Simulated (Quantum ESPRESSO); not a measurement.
# VPbO3: parallel moments in the primitive cell

Aim: the moments that VPbO3 holds when they start parallel.

Main program and level: Quantum ESPRESSO 7.5; PBE with U = 3.2 eV on V d (ortho-atomic projectors); plane waves with SSSP 1.3 efficiency PBE potentials, no spin-orbit coupling.

**1. The starting structure**

It takes space group Pm-3m (No. 221, cubic). Conventional cell: a = 3.933 Å, b = 3.933 Å, c = 3.933 Å, α = 90.00°, β = 90.00°, γ = 90.00°. V has 6 O at 1.97 Å nearest. Nearest to Pb lie 12 O at 2.78 Å. O has 2 V at 1.97 Å and 4 Pb at 2.78 Å nearest. Farther neighbours and most contacts between anions are not listed.

The cell comes from Materials Project 2023-11-01, a database of computed structures, and need not be the stable phase.

**2. Run 1, typed as ferro +**

The signs are those of the starting moments on the seeded atoms, the atoms that are given a moment.

pw.in reads:

```
&CONTROL
  calculation = 'scf'
  prefix = 'pwscf'
  outdir = './tmp'
  pseudo_dir = './pseudo'
  disk_io = 'nowf'
/
&SYSTEM
  ibrav = 0
  nat = 5
  ntyp = 3
  ecutwfc = 55
  ecutrho = 440
  nbnd = 33
  occupations = 'smearing'
  smearing = 'fd'
  degauss = 0.00734986
  nspin = 2
  starting_magnetization(1) = 0.1538
  starting_magnetization(2) = 0
  starting_magnetization(3) = 0
/
&ELECTRONS
  conv_thr = 1d-08
  electron_maxstep = 150
  mixing_beta = 0.3
/
ATOMIC_SPECIES
V      50.9415 v_pbe_v1.4.uspp.F.UPF
Pb    207.2000 Pb.pbe-dn-kjpaw_psl.0.2.2.UPF
O      15.9990 O.pbe-n-kjpaw_psl.0.1.UPF
CELL_PARAMETERS bohr
   7.4314840454    0.0000000000    0.0000000000
   0.0000000000    7.4314840454    0.0000000000
   0.0000000000    0.0000000000    7.4314840454
ATOMIC_POSITIONS crystal
V       0.5000000000    0.5000000000    0.5000000000
Pb      0.0000000000    0.0000000000    0.0000000000
O       0.0000000000    0.5000000000    0.5000000000
O       0.5000000000    0.5000000000    0.0000000000
O       0.5000000000    0.0000000000    0.5000000000
K_POINTS automatic
6 6 6 0 0 0
HUBBARD {ortho-atomic}
U V-3d 3.2000
```

Command:

```console
> OMP_NUM_THREADS=1 mpirun -n 2 pw.x -nk 2 -in pw.in > pw.out
```

The program printed:

```text
Program PWSCF v.7.5 starts

     file Pb.pbe-dn-kjpaw_psl.0.2.2.UPF: wavefunction(s)  6S renormalized
     file O.pbe-n-kjpaw_psl.0.1.UPF: wavefunction(s)  2P renormalized
     Message from routine setup:
     using ibrav=0 with symmetry is DISCOURAGED, use correct ibrav instead

     K-points division:     npool     =       2
     Subspace diagonalization in iterative solution of the eigenvalue problem:

     G-vector sticks info
     --------------------
     sticks:   dense  smooth     PW     G-vecs:    dense   smooth      PW
     Sum        1933     973    293                63989    22647    3743

     Using Slab Decomposition

     bravais-lattice index     =            0
     lattice parameter (alat)  =       7.4315  a.u.
     unit-cell volume          =     410.4182 (a.u.)^3
     number of atoms/cell      =            5
     number of atomic types    =            3
     number of electrons       =        45.00
     number of Kohn-Sham states=           33
     kinetic-energy cutoff     =      55.0000  Ry
     charge density cutoff     =     440.0000  Ry
     scf convergence threshold =      1.0E-08
     mixing beta               =       0.3000
     number of iterations used =            8  plain     mixing
     Exchange-correlation= SLA  PW   PBX  PBC
                           (   1   4   3   4   0   0   0)
     Hubbard projectors: ortho-atomic
     Hubbard parameters of DFT+U (Dudarev formulation) in eV:
     U(V-3d) =  3.2000

     Internal variables: lda_plus_u =T, lda_plus_u_kind = 0

     Internal variables: orbital_resolved =F, hub_pot_fix =F, apply_U = F

     celldm(1)=   7.431484  celldm(2)=   0.000000  celldm(3)=   0.000000
     celldm(4)=   0.000000  celldm(5)=   0.000000  celldm(6)=   0.000000

     crystal axes: (cart. coord. in units of alat)
               a(1) = (   1.000000   0.000000   0.000000 )
               a(2) = (   0.000000   1.000000   0.000000 )
               a(3) = (   0.000000   0.000000   1.000000 )

     reciprocal axes: (cart. coord. in units 2 pi/alat)
               b(1) = (  1.000000  0.000000  0.000000 )
               b(2) = (  0.000000  1.000000  0.000000 )
               b(3) = (  0.000000  0.000000  1.000000 )

     PseudoPot. # 1 for V  read from file:
     v_pbe_v1.4.uspp.F.UPF
     Pseudo is Ultrasoft + core correction, Zval = 13.0
     Generated by new atomic code, or converted to UPF format
     Using radial grid of  853 points,  6 beta functions with:
                l(1) =   0
                l(2) =   0
                l(3) =   1
                l(4) =   1
                l(5) =   2
                l(6) =   2
     Q(r) pseudized with  8 coefficients,  rinner =    1.100   1.100   1.100
                                                       1.100   1.100

     PseudoPot. # 2 for Pb read from file:
     Pb.pbe-dn-kjpaw_psl.0.2.2.UPF
     Pseudo is Projector augmented-wave + core cor, Zval = 14.0
     Generated using "atomic" code by A. Dal Corso  v.5.0.99 svn rev. 10869
     Shape of augmentation charge: PSQ
     Using radial grid of 1281 points,  6 beta functions with:
                l(1) =   0
                l(2) =   0
                l(3) =   1
                l(4) =   1
                l(5) =   2
                l(6) =   2
     Q(r) pseudized with 0 coefficients

     PseudoPot. # 3 for O  read from file:
     O.pbe-n-kjpaw_psl.0.1.UPF
     Pseudo is Projector augmented-wave + core cor, Zval =  6.0
     Generated using "atomic" code by A. Dal Corso  v.5.0.99 svn rev. 10869
     Shape of augmentation charge: BESSEL
     Using radial grid of 1095 points,  4 beta functions with:
                l(1) =   0
                l(2) =   0
                l(3) =   1
                l(4) =   1
     Q(r) pseudized with 0 coefficients

     atomic species   valence    mass     pseudopotential
     V                13.00    50.94150     V ( 1.00)
     Pb               14.00   207.20000     Pb( 1.00)
     O                 6.00    15.99900     O ( 1.00)

     Starting magnetic structure
     atomic species   magnetization
     V               0.154
     Pb              0.000
     O               0.000

     48 Sym. Ops., with inversion, found

   Cartesian axes

     site n.     atom                  positions (alat units)
         1        V      tau(   1) = (   0.5000000   0.5000000   0.5000000  )
         2        Pb     tau(   2) = (   0.0000000   0.0000000   0.0000000  )
         3        O      tau(   3) = (   0.0000000   0.5000000   0.5000000  )
         4        O      tau(   4) = (   0.5000000   0.5000000   0.0000000  )
         5        O      tau(   5) = (   0.5000000   0.0000000   0.5000000  )

     number of k points=    20  Fermi-Dirac smearing, width (Ry)=  0.0073
                       cart. coord. in units 2pi/alat
        k(    1) = (   0.0000000   0.0000000   0.0000000), wk =   0.0046296
        k(    2) = (   0.0000000   0.0000000   0.1666667), wk =   0.0277778
        k(    3) = (   0.0000000   0.0000000   0.3333333), wk =   0.0277778
        k(    4) = (   0.0000000   0.0000000  -0.5000000), wk =   0.0138889
        k(    5) = (   0.0000000   0.1666667   0.1666667), wk =   0.0555556
        [... 15 further k-points ...]

     Dense  grid:    63989 G-vectors     FFT dimensions: (  50,  50,  50)

     Smooth grid:    22647 G-vectors     FFT dimensions: (  36,  36,  36)

     Check: negative core charge=   -0.000003
     Generating pointlists ...
     new r_m :   0.2063 (alat units)  1.5327 (a.u.) for type    1
     new r_m :   0.2917 (alat units)  2.1676 (a.u.) for type    2
     new r_m :   0.2063 (alat units)  1.5327 (a.u.) for type    3

     Initial potential from superposition of free atoms

     starting charge      44.9964, renormalised to      45.0000

     negative rho (up, down):  4.213E-04 3.076E-04

     STARTING HUBBARD OCCUPATIONS:

     =================== HUBBARD OCCUPATIONS ===================
     ------------------------ ATOM    1 ------------------------
     Tr[ns(  1)] (up, down, total) =   3.00000  0.00000  3.00000
     Atomic magnetic moment for atom   1 =   3.00000
     [... lines left out ...]
     Number of occupied Hubbard levels =    3.0000

     Atomic wfc used for Hubbard projectors are orthogonalized

     Starting wfcs are   31 randomized atomic wfcs +    2 random wfcs
     Checking if some PAW data can be deallocated...

     Self-consistent Calculation

     iteration #  1     ecut=    55.00 Ry     beta= 0.30
     Davidson diagonalization with overlap
     ethr =  1.00E-02,  avg # of iterations =  5.3

     =================== HUBBARD OCCUPATIONS ===================
     ------------------------ ATOM    1 ------------------------
     Tr[ns(  1)] (up, down, total) =   1.70267  0.47790  2.18057
     Atomic magnetic moment for atom   1 =   1.22477
     [... lines left out ...]
     Number of occupied Hubbard levels =    2.1806

     negative rho (up, down):  4.294E-04 4.622E-04

     total energy              =   -1140.19432226 Ry
     estimated scf accuracy    <       2.03890628 Ry

     total magnetization       =     1.00 Bohr mag/cell
     absolute magnetization    =     1.39 Bohr mag/cell

     iteration #  2     ecut=    55.00 Ry     beta= 0.30
     Davidson diagonalization with overlap
     ethr =  4.53E-03,  avg # of iterations =  2.0

     negative rho (up, down):  3.318E-04 4.944E-04

     total energy              =   -1140.50221043 Ry
     estimated scf accuracy    <       0.69619655 Ry

     total magnetization       =     1.08 Bohr mag/cell
     absolute magnetization    =     2.15 Bohr mag/cell

     iteration #  3     ecut=    55.00 Ry     beta= 0.30
     Davidson diagonalization with overlap
     ethr =  1.55E-03,  avg # of iterations =  1.7

     negative rho (up, down):  3.045E-04 9.455E-04

     total energy              =   -1140.62162488 Ry
     estimated scf accuracy    <       0.12045330 Ry

     total magnetization       =     1.00 Bohr mag/cell
     absolute magnetization    =     1.52 Bohr mag/cell

     [... further iterations left out ...]

     iteration # 12     ecut=    55.00 Ry     beta= 0.30
     Davidson diagonalization with overlap
     ethr =  5.49E-10,  avg # of iterations =  2.4

     negative rho (up, down):  2.151E-04 1.802E-03

     total energy              =   -1140.64843096 Ry
     estimated scf accuracy    <       0.00000204 Ry

     total magnetization       =     1.00 Bohr mag/cell
     absolute magnetization    =     1.72 Bohr mag/cell

     iteration # 13     ecut=    55.00 Ry     beta= 0.30
     Davidson diagonalization with overlap
     ethr =  5.49E-10,  avg # of iterations =  3.0

     negative rho (up, down):  2.151E-04 1.802E-03

     total energy              =   -1140.64843125 Ry
     estimated scf accuracy    <       0.00000001 Ry

     total magnetization       =     1.00 Bohr mag/cell
     absolute magnetization    =     1.72 Bohr mag/cell

     iteration # 14     ecut=    55.00 Ry     beta= 0.30
     Davidson diagonalization with overlap
     ethr =  3.23E-11,  avg # of iterations =  5.0

     negative rho (up, down):  2.151E-04 1.802E-03

     total energy              =   -1140.64843125 Ry
     estimated scf accuracy    <       0.00000002 Ry

     total magnetization       =     1.00 Bohr mag/cell
     absolute magnetization    =     1.72 Bohr mag/cell

     iteration # 15     ecut=    55.00 Ry     beta= 0.30
     Davidson diagonalization with overlap
     ethr =  3.23E-11,  avg # of iterations =  2.6

     negative rho (up, down):  2.151E-04 1.802E-03

     Magnetic moment per site  (integrated on atomic sphere of radius R)
     atom   1 (R=0.206)  charge=  9.6105  magn=  1.0347
     atom   2 (R=0.292)  charge= 11.2009  magn= -0.0108
     atom   3 (R=0.206)  charge=  5.3869  magn= -0.1052
     atom   4 (R=0.206)  charge=  5.3869  magn= -0.1052
     atom   5 (R=0.206)  charge=  5.3869  magn= -0.1052

     End of self-consistent calculation

     =================== HUBBARD OCCUPATIONS ===================
     ------------------------ ATOM    1 ------------------------
     Tr[ns(  1)] (up, down, total) =   2.30862  0.92798  3.23660
     Atomic magnetic moment for atom   1 =   1.38064
     [... lines left out ...]
     Number of occupied Hubbard levels =    3.2366

     [... lines left out ...]
     the Fermi energy is    11.9698 ev

!    total energy              =   -1140.64843125 Ry
     estimated scf accuracy    <          1.8E-09 Ry
     smearing contrib. (-TS)   =      -0.00461832 Ry
     internal energy E=F+TS    =   -1140.64381293 Ry

     The total energy is F=E-TS. E is the sum of the following terms:
     one-electron contribution =     -94.91026789 Ry
     hartree contribution      =      79.60098551 Ry
     xc contribution           =     -86.21071312 Ry
     ewald contribution        =    -282.34713410 Ry
     Hubbard energy            =       0.22322361 Ry
     one-center paw contrib.   =    -756.99990694 Ry

     total magnetization       =     1.00 Bohr mag/cell
     absolute magnetization    =     1.72 Bohr mag/cell

     convergence has been achieved in  15 iterations

=------------------------------------------------------------------------------=
   JOB DONE.
=------------------------------------------------------------------------------=
```

The job ended after 47 s (2 MPI ranks of Intel Xeon Platinum 8488C (Sapphire Rapids), shared host; peak memory 0.49 GiB).

Spin moment in the atom's sphere by atom:

```tsv
atom	spin moment in the atom's sphere (μB)
V1	1.03
Pb2	-0.01
O3	-0.11
O4	-0.11
O5	-0.11
```

This step gave:

```
smearing term TS       : 0.06284 eV
magnetization          : 1 μB
absolute magnetization : 1.722 μB
final state            : ferromagnetic
```

**3. Run 2 (no spin polarisation)**

Edit pw.in of step 2 so:

```diff
@@ -13,3 +13,3 @@
   ecutrho = 440
-  nbnd = 33
+  nbnd = 32
   occupations = 'smearing'
@@ -17,6 +17,2 @@
   degauss = 0.00734986
-  nspin = 2
-  starting_magnetization(1) = 0.1538
-  starting_magnetization(2) = 0
-  starting_magnetization(3) = 0
 /
```

The program printed:

```text
[banner, memory and clock lines left out]
Program PWSCF v.7.5 starts

     file Pb.pbe-dn-kjpaw_psl.0.2.2.UPF: wavefunction(s)  6S renormalized
     file O.pbe-n-kjpaw_psl.0.1.UPF: wavefunction(s)  2P renormalized
     Message from routine setup:
     using ibrav=0 with symmetry is DISCOURAGED, use correct ibrav instead

     bravais-lattice index     =            0
     lattice parameter (alat)  =       7.4315  a.u.
     unit-cell volume          =     410.4182 (a.u.)^3
     number of atoms/cell      =            5
     number of atomic types    =            3
     number of electrons       =        45.00
     number of Kohn-Sham states=           32
     kinetic-energy cutoff     =      55.0000  Ry
     charge density cutoff     =     440.0000  Ry
     scf convergence threshold =      1.0E-08
     mixing beta               =       0.3000
     number of iterations used =            8  plain     mixing
     Exchange-correlation= SLA  PW   PBX  PBC
                           (   1   4   3   4   0   0   0)
     Hubbard projectors: ortho-atomic
     Hubbard parameters of DFT+U (Dudarev formulation) in eV:
     U(V-3d) =  3.2000

     Internal variables: lda_plus_u =T, lda_plus_u_kind = 0

     Internal variables: orbital_resolved =F, hub_pot_fix =F, apply_U = F

     celldm(1)=   7.431484  celldm(2)=   0.000000  celldm(3)=   0.000000
     celldm(4)=   0.000000  celldm(5)=   0.000000  celldm(6)=   0.000000

     crystal axes: (cart. coord. in units of alat)
               a(1) = (   1.000000   0.000000   0.000000 )
               a(2) = (   0.000000   1.000000   0.000000 )
               a(3) = (   0.000000   0.000000   1.000000 )

     reciprocal axes: (cart. coord. in units 2 pi/alat)
               b(1) = (  1.000000  0.000000  0.000000 )
               b(2) = (  0.000000  1.000000  0.000000 )
               b(3) = (  0.000000  0.000000  1.000000 )

     PseudoPot. # 1 for V  read from file:
     v_pbe_v1.4.uspp.F.UPF
     Pseudo is Ultrasoft + core correction, Zval = 13.0

     PseudoPot. # 2 for Pb read from file:
     Pb.pbe-dn-kjpaw_psl.0.2.2.UPF
     Pseudo is Projector augmented-wave + core cor, Zval = 14.0

     PseudoPot. # 3 for O  read from file:
     O.pbe-n-kjpaw_psl.0.1.UPF
     Pseudo is Projector augmented-wave + core cor, Zval =  6.0

     atomic species   valence    mass     pseudopotential
     V                13.00    50.94150     V ( 1.00)
     Pb               14.00   207.20000     Pb( 1.00)
     O                 6.00    15.99900     O ( 1.00)

     48 Sym. Ops., with inversion, found

   Cartesian axes

     site n.     atom                  positions (alat units)
         1        V      tau(   1) = (   0.5000000   0.5000000   0.5000000  )
         2        Pb     tau(   2) = (   0.0000000   0.0000000   0.0000000  )
         3        O      tau(   3) = (   0.0000000   0.5000000   0.5000000  )
         4        O      tau(   4) = (   0.5000000   0.5000000   0.0000000  )
         5        O      tau(   5) = (   0.5000000   0.0000000   0.5000000  )

     number of k points=    20  Fermi-Dirac smearing, width (Ry)=  0.0073
                       cart. coord. in units 2pi/alat
        k(    1) = (   0.0000000   0.0000000   0.0000000), wk =   0.0092593
        k(    2) = (   0.0000000   0.0000000   0.1666667), wk =   0.0555556
        k(    3) = (   0.0000000   0.0000000   0.3333333), wk =   0.0555556
        k(    4) = (   0.0000000   0.0000000  -0.5000000), wk =   0.0277778
        k(    5) = (   0.0000000   0.1666667   0.1666667), wk =   0.1111111
        [... 15 further k-points ...]

     Dense  grid:    63989 G-vectors     FFT dimensions: (  50,  50,  50)

     Smooth grid:    22647 G-vectors     FFT dimensions: (  36,  36,  36)

     Check: negative core charge=   -0.000003

     Initial potential from superposition of free atoms

     starting charge      44.9964, renormalised to      45.0000

     negative rho (up, down):  7.289E-04 0.000E+00

     STARTING HUBBARD OCCUPATIONS:

     =================== HUBBARD OCCUPATIONS ===================
     ------------------------ ATOM    1 ------------------------
     Tr[ns(  1)] =   3.00000
     [... lines left out ...]
     Number of occupied Hubbard levels =    3.0000

     Atomic wfc used for Hubbard projectors are orthogonalized

     Starting wfcs are   31 randomized atomic wfcs +    1 random wfcs
     Checking if some PAW data can be deallocated...

     Self-consistent Calculation

     iteration #  1     ecut=    55.00 Ry     beta= 0.30
     Davidson diagonalization with overlap
     ethr =  1.00E-02,  avg # of iterations =  4.8

     =================== HUBBARD OCCUPATIONS ===================
     ------------------------ ATOM    1 ------------------------
     Tr[ns(  1)] =   2.15186
     [... lines left out ...]
     Number of occupied Hubbard levels =    2.1519

     negative rho (up, down):  9.029E-04 0.000E+00

     total energy              =   -1140.14588937 Ry
     estimated scf accuracy    <       2.10434677 Ry

     iteration #  2     ecut=    55.00 Ry     beta= 0.30
     Davidson diagonalization with overlap
     ethr =  4.68E-03,  avg # of iterations =  2.0

     negative rho (up, down):  8.356E-04 0.000E+00

     total energy              =   -1140.45663867 Ry
     estimated scf accuracy    <       0.83050419 Ry

     [... further iterations left out ...]

     iteration # 16     ecut=    55.00 Ry     beta= 0.30
     Davidson diagonalization with overlap
     ethr =  9.13E-11,  avg # of iterations =  1.0

     negative rho (up, down):  9.626E-04 0.000E+00

     total energy              =   -1140.62122084 Ry
     estimated scf accuracy    <       0.00000005 Ry

     iteration # 17     ecut=    55.00 Ry     beta= 0.30
     Davidson diagonalization with overlap
     ethr =  9.13E-11,  avg # of iterations =  2.0

     negative rho (up, down):  9.626E-04 0.000E+00

     End of self-consistent calculation

     =================== HUBBARD OCCUPATIONS ===================
     ------------------------ ATOM    1 ------------------------
     Tr[ns(  1)] =   3.27447
     [... lines left out ...]
     Number of occupied Hubbard levels =    3.2745
     [... lines left out ...]
     the Fermi energy is    12.4897 ev

!    total energy              =   -1140.62122084 Ry
     estimated scf accuracy    <          6.4E-09 Ry
     smearing contrib. (-TS)   =      -0.00542020 Ry
     internal energy E=F+TS    =   -1140.61580063 Ry

     The total energy is F=E-TS. E is the sum of the following terms:
     one-electron contribution =     -94.85952136 Ry
     hartree contribution      =      79.47517706 Ry
     xc contribution           =     -86.14159470 Ry
     ewald contribution        =    -282.34713410 Ry
     Hubbard energy            =       0.25805043 Ry
     one-center paw contrib.   =    -757.00077797 Ry

     convergence has been achieved in  17 iterations
```

Elapsed: 28 s, on 2 MPI ranks; peak memory 0.43 GiB.

Numbers from this step:

| Property | Result |
| --- | --- |
| smearing term TS | 0.07375 eV |
| final state | non-magnetic (no spin polarisation) |

[end of part 1 of 2]

[Logs and program files are shortened in this print: banners, set-up blocks, solver, clock and traceback lines can be left out without a mark of their own.]

[Logs are printed without paths, hosts, clocks, repeated set-up lines and the standing remarks that a program may print on its own settings, such as how far it seeks lower states.]

[Hosts, paths, dates, database ids (printed as entryN), source tags and the programs' standing remarks are cut or masked in the printed files.]

[Where a cell is said to come from a database of computed structures, the database is the Materials Project.]
